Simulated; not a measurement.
# Formation energy and levels of the substitutional impurity B_O in Al2O3 (R-3c)

Charge states of B_O in Al2O3 (R-3c), set against the band edges. Model: a cell of 80 host atoms with 1 O taken out and 1 B put in.

Main program and level: unnamed code; place-levels on PBEsol runs: charge-transition levels and formation energies with image-charge correction and potential alignment at the atomic sites; PAW set soft_1.

The experiments to compare with:

“Multi-petahertz electron interference in Cr:Al2O3 solid-state material” (2018, pmc:5906618) quotes from earlier work for Al2O3, alpha (corundum) (high-purity reference sample): band gap (optical band gap of host from absorption) 8.7 eV [literature value quoted for a high-purity sample; optical absorption edge, temperature …].

Report form: the programs' logs are mostly left out.

## Step 1: The structure

The cell holds 80 atoms: 32 Al, 47 O and 1 B. Its edges and angles: a = 10.278 Å, b = 10.278 Å, c = 10.278 Å, α = 55.3°, β = 55.3°, γ = 55.3°. It derives from Al2O3 (space group R-3c). Nearest the centre at fractional (0.625, 0.278, 0.472): B49 at 0.00 Å, Al2 at 1.86 Å, Al41 at 1.86 Å, Al53 at 1.97 Å, Al54 at 1.97 Å, O16 at 2.53 Å, O80 at 2.53 Å, O58 at 2.62 Å.

Screening for the image-charge correction: ε∞ = (3.29, 3.29, 3.26), ε0 = (9.66, 9.66, 11.75), from a response run on this crystal (DFPT, PBEsol) at that run's own cell.

The cell's shortest repeat is 9.5 Å.

## Step 2: The runs of each charge state

A transition level is the Fermi level at which two charge states cost the same, so each charge needs its own total energy, at its own relaxed structure.

Random displacements of about 0.05 Å break the site symmetry at the start, so that the relaxation can reach a distorted minimum if there is one. Forces are taken at one point at (¼, ¼, ¼). The cell holds 2 electrons more than the neutral one, with a uniform background that keeps it neutral on the whole. The electron count is odd, so at least one spin is unpaired; this run locks the moment at 1 μB.

The sampling was tested on the host first: at the k-points planned (1x1x1 shifted 0.25 0.25 0.25) its energy lies 0.004 eV an atom from the dense-mesh value, under the bound of 0.02 eV set for this test; that bounds the host's error, not the defect's.

One state's input; the others differ in charge, spin, start and seed, and in occupations where the table says so.

qm2_M1.relax/input.yaml

```yaml
crystal:
  lattice:
    - [4.77330533, 2.75586912, 8.67524507]
    - [-4.77330533, 2.75586912, 8.67524507]
    - [0.0, -5.51173823, 8.67524507]
  atoms:
    - { symbol: Al, position: [0.3239766, 0.3239766, 0.3239766] }
    - { symbol: Al, position: [0.4260234, 0.4260234, 0.4260234] }
[... 8 atom lines left out ...]
    - { symbol: Al, position: [0.3239766, 0.3239766, 0.8239766] }
[... 4 atom lines left out ...]
    - { symbol: O, position: [0.47208415, 0.125, 0.77791585] }
[... 1 atom line left out ...]
    - { symbol: O, position: [0.375, 0.22208415, 0.52791585] }
[... 1 atom line left out ...]
    - { symbol: O, position: [0.27791585, 0.47208415, 0.625] }
[... 5 atom lines left out ...]
    - { symbol: O, position: [0.47208415, 0.625, 0.27791585] }
[... 14 atom lines left out ...]
    - { symbol: Al, position: [0.8239766, 0.3239766, 0.3239766] }
[... 3 atom lines left out ...]
    - { symbol: O, position: [0.72208415, 0.02791585, 0.375] }
    - { symbol: O, position: [0.97208415, 0.125, 0.27791585] }
    - { symbol: O, position: [0.52791585, 0.375, 0.22208415] }
[... 1 atom line left out ...]
    - { symbol: B, position: [0.625, 0.27791585, 0.47208415] }
    - { symbol: O, position: [0.77791585, 0.47208415, 0.125] }
[... 2 atom lines left out ...]
    - { symbol: Al, position: [0.5739766, 0.0739766, 0.5739766] }
    - { symbol: Al, position: [0.6760234, 0.1760234, 0.6760234] }
[... 2 atom lines left out ...]
    - { symbol: O, position: [0.52791585, 0.375, 0.72208415] }
    - { symbol: O, position: [0.875, 0.22208415, 0.52791585] }
[... 3 atom lines left out ...]
    - { symbol: Al, position: [0.9260234, 0.9260234, 0.4260234] }
[... 2 atom lines left out ...]
    - { symbol: O, position: [0.72208415, 0.52791585, 0.375] }
[... 7 atom lines left out ...]
    - { symbol: Al, position: [0.5739766, 0.5739766, 0.5739766] }
[... 6 atom lines left out ...]
    - { symbol: O, position: [0.77791585, 0.97208415, 0.625] }
  host:
    repeats: [2, 2, 2]
    atoms:
      - { symbol: Al, position: [0.6479532, 0.6479532, 0.6479532] }
      - { symbol: Al, position: [0.8520468, 0.8520468, 0.8520468] }
      # ... 8 more atoms of the perfect host
total_charge: -2
basis:
  ecutwfc: 420
  xc_grid: 2
hamiltonian:
  xc: pbesol
  pseudopotentials: { kind: paw, paw: { folder: soft_1 }, xc_functional: pbe }
kpoints:
  mp_grid: { grid: [1, 1, 1], shift: [0.25, 0.25, 0.25] }
magnetization:
  spin_polarized: true
  initial_magnetization: 1
  spin_locking: { lock_magnetization: hard }
scf:
  occupations: { method: fixed }
  max_iter: 60
output:
  forces: true
  charged_corrections:
    epsilon: [3.29, 3.29, 3.26]
    static_epsilon: [9.66, 9.66, 11.75]
    defect_position: [0.625, 0.277916, 0.472084]
relax:
  f_tol: 0.02
  max_steps: 80
  random_displacement: { amplitude: 0.05, seed: 8203 }
checkpoint:
  write: "../qm2_M1.relax.run"
  compress: false
  write_wavefunctions: true
  write_every: 100000
```

Launch:

```bash
dft run input.yaml --threads 4 --pin off --max-ram 7536MiB --backend cpu --events-out ev --progress --plain --runs-dir out
```

Defect states can disperse in a cell of this size, so the energy is taken again at a 2×2×2 shifted mesh, on the relaxed structure.

The run of this state that the levels use, under PBEsol:

qm2_M1.point/input.yaml

```yaml
crystal:
  checkpoint: "../qm2_M1.relax.run"
  host: checkpoint
total_charge: -2
basis:
  ecutwfc: 420
  xc_grid: 2
hamiltonian:
  xc: pbesol
  pseudopotentials: { kind: paw, paw: { folder: soft_1 }, xc_functional: pbe }
kpoints:
  mp_grid: { grid: [2, 2, 2], shift: [0.5, 0.5, 0.5] }
magnetization:
  spin_polarized: true
  initial_magnetization: 1
  spin_locking: { lock_magnetization: hard }
scf:
  occupations: { method: fermi_dirac, width: 0.01 }
  max_iter: 60
output:
  forces: true
  eigenvalues: true
  charged_corrections:
    epsilon: [3.29, 3.29, 3.26]
    static_epsilon: [9.66, 9.66, 11.75]
    defect_position: [0.625, 0.277916, 0.472084]
  eigenstates: { localisation: true }
  populations: true
  efg: {}
checkpoint:
  read: "../qm2_M1.relax.run"
  write: "../qm2_M1.point.run"
  compress: false
  write_wavefunctions: false
  write_every: 100000
```

Relaxations under PBEsol at one point at (¼, ¼, ¼); times on 4 threads of Arm Neoverse V1, shared host:

```
charge  moment (μB)  occupations    outcome  steps  largest displacement against the far atoms (Å)     time
    −2            1        fixed  converged      7                                            0.17  1.9 min
    −1            0        fixed  converged      6                                            0.19     50 s
    −1            2        fixed  converged      6                                            0.15  1.7 min
     0            1        fixed  converged      6                                            0.20  3.3 min
     0            3        fixed  converged      5                                            0.19     81 s
    +1            0        fixed  converged     15                                            1.05  1.9 min
    +1            2        fixed  converged     16                                            0.71  4.2 min
```

Single points under PBEsol at a 2×2×2 shifted mesh; times on 4 threads of Arm Neoverse V1, shared host:

| charge | moment (μB) | occupations | outcome | time |
| --- | --- | --- | --- | --- |
| −2 | 1 | fermi-dirac | converged | 1.8 min |
| −1 | 0 | fermi-dirac | converged | 69 s |
| −1 | 2 | fermi-dirac | converged | 2.4 min |
| 0 | 1 | fermi-dirac | converged | 2.3 min |
| 0 | 3 | fermi-dirac | converged | 2.2 min |
| +1 | 0 | fermi-dirac | converged | 59 s |
| +1 | 2 | fermi-dirac | converged | 2.2 min |

Distances (Å) from B49 to the nearest atoms after relaxation with PBEsol:

| charge | moment (μB) | 1. | 2. | 3. | 4. | 5. | 6. |
| --- | --- | --- | --- | --- | --- | --- | --- |
| −2 | 1 | Al 1.90 | Al 1.90 | Al 1.98 | Al 1.98 | O 2.73 | O 2.73 |
| −1 | 0 | Al 1.95 | Al 1.95 | Al 2.04 | Al 2.04 | O 2.65 | O 2.65 |
| −1 | 2 | Al 1.94 | Al 1.94 | Al 2.05 | Al 2.05 | O 2.67 | O 2.67 |
| 0 | 1 | Al 1.98 | Al 1.98 | Al 2.15 | Al 2.15 | O 2.66 | O 2.66 |
| 0 | 3 | Al 2.01 | Al 2.01 | Al 2.10 | Al 2.10 | O 2.63 | O 2.63 |
| +1 | 0 | O 1.61 | O 1.69 | Al 2.03 | Al 2.08 | Al 2.10 | Al 2.48 |
| +1 | 2 | O 1.52 | Al 2.04 | Al 2.04 | Al 2.14 | Al 2.45 | O 2.47 |

## Step 3: Placing the levels, PBEsol

A charged cell interacts with its images and the background, and its potential has another zero than the host's. place-levels removes the first by a point-charge model, screened by the static dielectric constant since the ions have relaxed around the charge, and the second by comparing potentials at atoms far from the defect.

The host is a run of the defect-free crystal in the same cutoffs, grids and k-points, so that basis and sampling errors cancel in part in the differences. The host is run in a cell of 10 atoms on a matching mesh. Its band edges are searched through the zone by a band path, so the gap is smaller than, or equal to, that on the mesh. Chemical potentials are energies per atom of O (O2 molecule) and B (alpha-rhombohedral (B12)), run with the same functional and cutoff.

levels.point.yaml

```yaml
host:
  run: host.point.run
states: [qm2_M1.point.run, qm1.point.run, qm1_M2.point.run, q0_M1.point.run, q0_M3.point.run, qp1.point.run, qp1_M2.point.run]
geometry_from:
  qm2_M1.point.run: qm2_M1.relax.run
  qm1.point.run: qm1.relax.run
  qm1_M2.point.run: qm1_M2.relax.run
  q0_M1.point.run: q0_M1.relax.run
  q0_M3.point.run: q0_M3.relax.run
  qp1.point.run: qp1.relax.run
  qp1_M2.point.run: qp1_M2.relax.run
  host.point.run: host.relax.run
chemical_potentials:
  O:
    energy: -558.291301
    dataset: <sha256 of the dataset>
  B:
    energy: -152.669504
    dataset: <sha256 of the dataset>
epsilon: [3.29, 3.29, 3.26]
static_epsilon: [9.66, 9.66, 11.75]
vertical:
  - { from: qm2_M1.point.run, to: qm2_M1.point_neutral.run }
  - { from: qm1.point.run, to: qm1.point_neutral.run }
  - { from: qm1_M2.point.run, to: qm1_M2.point_neutral.run }
  - { from: qp1.point.run, to: qp1.point_neutral.run }
  - { from: qp1_M2.point.run, to: qp1_M2.point_neutral.run }
```

Launch:

```bash
dft place-levels levels.point.yaml -- --threads 4 --pin off --max-ram 7536MiB
```

Elapsed: 0.86 s, on 4 threads of Arm Neoverse V1, shared host.

Levels between the charges placed, in eV above the valence top:

```csv
,gap (eV),(+1/0),(0/−1),(−1/−2)
PBEsol,6.04,3.88,3.80,4.98
```

Corrections by state:

| charge | moment (μB) | image terms and alignment (eV) | band filling (eV) | ε used | over the lowest of its charge, as the program ranks them, band filling apart (eV) |
| --- | --- | --- | --- | --- | --- |
| +1 | 0.0 | 0.173 | - | principal values (9.66, 9.66, 11.75) | 0.000 |
| 0 | 1.0 | 0.000 | - | - | 0.000 |
| −1 | 0.0 | 0.249 | - | principal values (9.66, 9.66, 11.75) | 0.000 |
| −2 | 1.0 | 0.920 | - | principal values (9.66, 9.66, 11.75) | 0.000 |
| +1 | 2.0 | 0.174 | - | principal values (9.66, 9.66, 11.75) | 0.744 |
| 0 | 3.0 | 0.000 | - | - | 0.463 |
| −1 | 2.0 | 0.229 | - | principal values (9.66, 9.66, 11.75) | 0.144 |

The charged structures listed were also run neutral, and place-levels reads from each pair, by the potential or the spins, how wide the charge is by which they differ; that can be the carrier of either run.

```csv
charge,rms radius (Å),spread where it is widest against the cell (Å),wide from (Å),reading
+1,2.9,1.88,1.36,wide
−1,1.9,1.25,1.36,narrow
−2,1.9,1.16,1.36,narrow
```

The neutral runs of these pairs need not share the spin of the lowest neutral state, and very wide values only mean spread over the cell.

From the program's caveats on the states, each cut to its opening words:

- charge +1: it parts from the run at its places by a charge that spreads by about 1.9 Å along one vector (1.4 Å or more is wide), by its potential at epsilon [3.29, 3.29, [...]
- charge +1: its alignment with the host at atomic sites is doubtful: the mean over the far sites moves by +0.0663 eV from their farther parts to their nearer, more than [...]
- charge +1: its displacements don't fall off away from the defect: farther atoms stand 0.048 Å off the host's places
- charge 0 (1 μB): its displacements don't fall off away from the defect: farther atoms stand 0.018 Å off the host's places
- charge −1: its displacements don't fall off away from the defect: farther atoms stand 0.023 Å off the host's places
- charge −2 (1 μB): it parts from the run that its charge is read beside by 2 carriers, of which the mean alone is read, by its potential at epsilon [3.29, 3.29, 3.26], taken for [...]
- charge −2 (1 μB): its displacements don't fall off away from the defect: farther atoms stand 0.019 Å off the host's places
- charge +1 (2 μB): its alignment with the host at atomic sites is doubtful: the mean over the far sites moves by +0.0542 eV from their farther parts to their nearer, more than [...]
- charge +1 (2 μB): its displacements don't fall off away from the defect: farther atoms stand 0.031 Å off the host's places
- charge −1 (2 μB): its displacements don't fall off away from the defect: farther atoms stand 0.017 Å off the host's places

The host's formation energy from the elements is -3.093 eV per atom; it sets how far the chemical potentials can move.

Limit set by the element alone; other compounds of these elements are not counted. Chemical potentials from the elements' reference states: Al 0.00 eV, O -5.15 eV, B 0.00 eV. Formation energies (Al-rich), with the Fermi level at the valence top and at the conduction bottom (gap 6.04 eV):

```csv
charge,at valence top (eV),at conduction bottom (eV),correction included (eV)
+1,2.37,8.41,0.17
0,6.25,6.25,0.00
−1,10.05,4.01,0.25
−2,15.03,2.95,0.92
```

Fermi level (eV), lowest formation energy (eV) and a bar from the least value:
```
     0.00       2.37 
     0.55       2.92 ####
     1.10       3.47 #########
     1.65       4.02 #############
     2.19       4.56 #################
     2.74       5.11 #####################
     3.30       5.67 ##########################
     3.84       6.20 ##############################
     4.39       5.65 ##########################
     4.94       5.10 #####################
     5.49       4.05 #############
     6.04       2.95 #####
```

Limit set by the element alone; other compounds of these elements are not counted. Chemical potentials from the elements' reference states: O 0.00 eV, Al -7.73 eV, B 0.00 eV. Formation energies (O-rich), with the Fermi level at the valence top and at the conduction bottom (gap 6.04 eV):

```
charge  at valence top (eV)  at conduction bottom (eV)  correction included (eV)
    +1                 7.52                      13.56                      0.17
     0                11.40                      11.40                      0.00
    −1                15.20                       9.16                      0.25
    −2                20.18                       8.11                      0.92
```

```
Fermi level (eV)  lowest formation energy (eV)
            0.00                          7.52
            0.55                          8.07
            1.10                          8.62
            1.65                          9.17
            2.19                          9.72
            2.74                         10.27
            3.30                         10.82
            3.84                         11.36
            4.39                         10.81
            4.94                         10.26
            5.49                          9.20
            6.04                          8.11
```

## Step 4: Effect of the sampling

The relaxations' own energies give the levels at their sampling, for comparison.

levels.relax_mesh.yaml

```yaml
host:
  run: host.relax.run
states: [qm2_M1.relax.run, qm1.relax.run, qm1_M2.relax.run, q0_M1.relax.run, q0_M3.relax.run, qp1.relax.run, qp1_M2.relax.run]
chemical_potentials:
  O:
    energy: -558.291301
    dataset: <sha256 of the dataset>
  B:
    energy: -152.669504
    dataset: <sha256 of the dataset>
```

Launch:

```bash
dft place-levels levels.relax_mesh.yaml -- --threads 4 --pin off --max-ram 7536MiB
```

Run time: 0.24 s. Hardware: 4 threads.

Levels between neighbouring charges, in eV above the valence top:

```csv
,gap (eV),(+1/0),(0/−1),(−1/−2)
"one point at (¼, ¼, ¼)",6.04,3.89,3.82,5.00
a 2×2×2 shifted mesh,6.04,3.88,3.80,4.98
```

Going from one point at (¼, ¼, ¼) to a 2×2×2 shifted mesh moves the levels that carry no band-filling term by up to 0.02 eV and formation energies against the elements by up to 0.05 eV.

## Step 5: Summary of results

- gap of the host: 6.04 eV (PBEsol)
- level (plus 1/0): 3.88 eV above the valence top, not a change between lowest states
- level (0/minus 1): 3.80 eV above the valence top, not a change between lowest states
- level (minus 1/minus 2): 4.98 eV above the valence top
- level (plus 1/minus 1): 3.84 eV above the valence top
- lowest of the charges placed, just above the valence top (0.02 eV): +1
- lowest of the charges placed, just below the conduction bottom (0.02 eV): −2
- lowest formation energy at mid-gap of the charges run, Al-rich: 5.39 eV
- lowest formation energy at mid-gap of the charges run, O-rich: 10.54 eV

Of the charges placed (−2, −1, 0 and +1), the lowest changes at 3.84 eV (+1/−1) and 4.98 eV (−1/−2) above the valence top, in a gap of 6.04 eV. (+1/−1) passes over charge 0, which lies 0.04 eV above the two there; a lower structure or spin state of it, if missed, would change that. Charges above +1 and below −2 were not placed, so these runs say nothing of levels that involve them. States placed: +1 at 0 μB and 2 μB; 0 at 1 μB and 3 μB; −1 at 0 μB and 2 μB; −2 at 1 μB. Other spin states or structures, where not listed, weren't placed. At charge +1 the atom put in ends up to 1.0 Å from its starting place, so the name tells the start alone and the levels can join different sites. B is taken at its element; compounds, which aren't counted here, bound the chemical potentials and would shift these formation energies. Going from one point at (¼, ¼, ¼) to a 2×2×2 shifted mesh moves the levels that carry no band-filling term by up to 0.02 eV and formation energies against the elements by up to 0.05 eV. The program doubts the alignment of potentials for at least one state, a sign that the cell is small. Keep in mind: PBEsol makes the gap too small and tends to spread out bound carriers; where a gas molecule sets a chemical potential or the host's formation energy, its binding is uncorrected.

Calculation against experiment:

| quantity | measured | PBEsol |
| --- | --- | --- |
| band gap (least gap of the host; the measured gap is an optical one, which needn't be the least gap) (eV) | 8.7 | 6.04 (-2.66 eV) |

Measured values from pmc:5906618 (2018).

Verdict: The band gap is off by -2.66 eV: a clear miss. Local and semilocal functionals usually give gaps below the measured ones. An optical gap can lie under the band gap by the exciton's binding. Zero-point and thermal motion shift the measured gap.

[Logs are printed without paths, hosts, clocks, repeated set-up lines and the standing remarks that a program may print on its own settings, such as how far it seeks lower states.]

[Hosts, paths, dates, database ids (printed as entryN), source tags and the programs' standing remarks are cut or masked in the printed files.]

[Where a table of states has a column of steps, it counts the stored structures, which are thinned; the runs took as many ionic steps or more.]

[A defect's name tells the site on which it was built; relaxed atoms can leave that site.]

[For some hosts the program warned that the k-mesh of the response run may be too coarse for force constants and the static dielectric constant; such warnings are not shown here.]
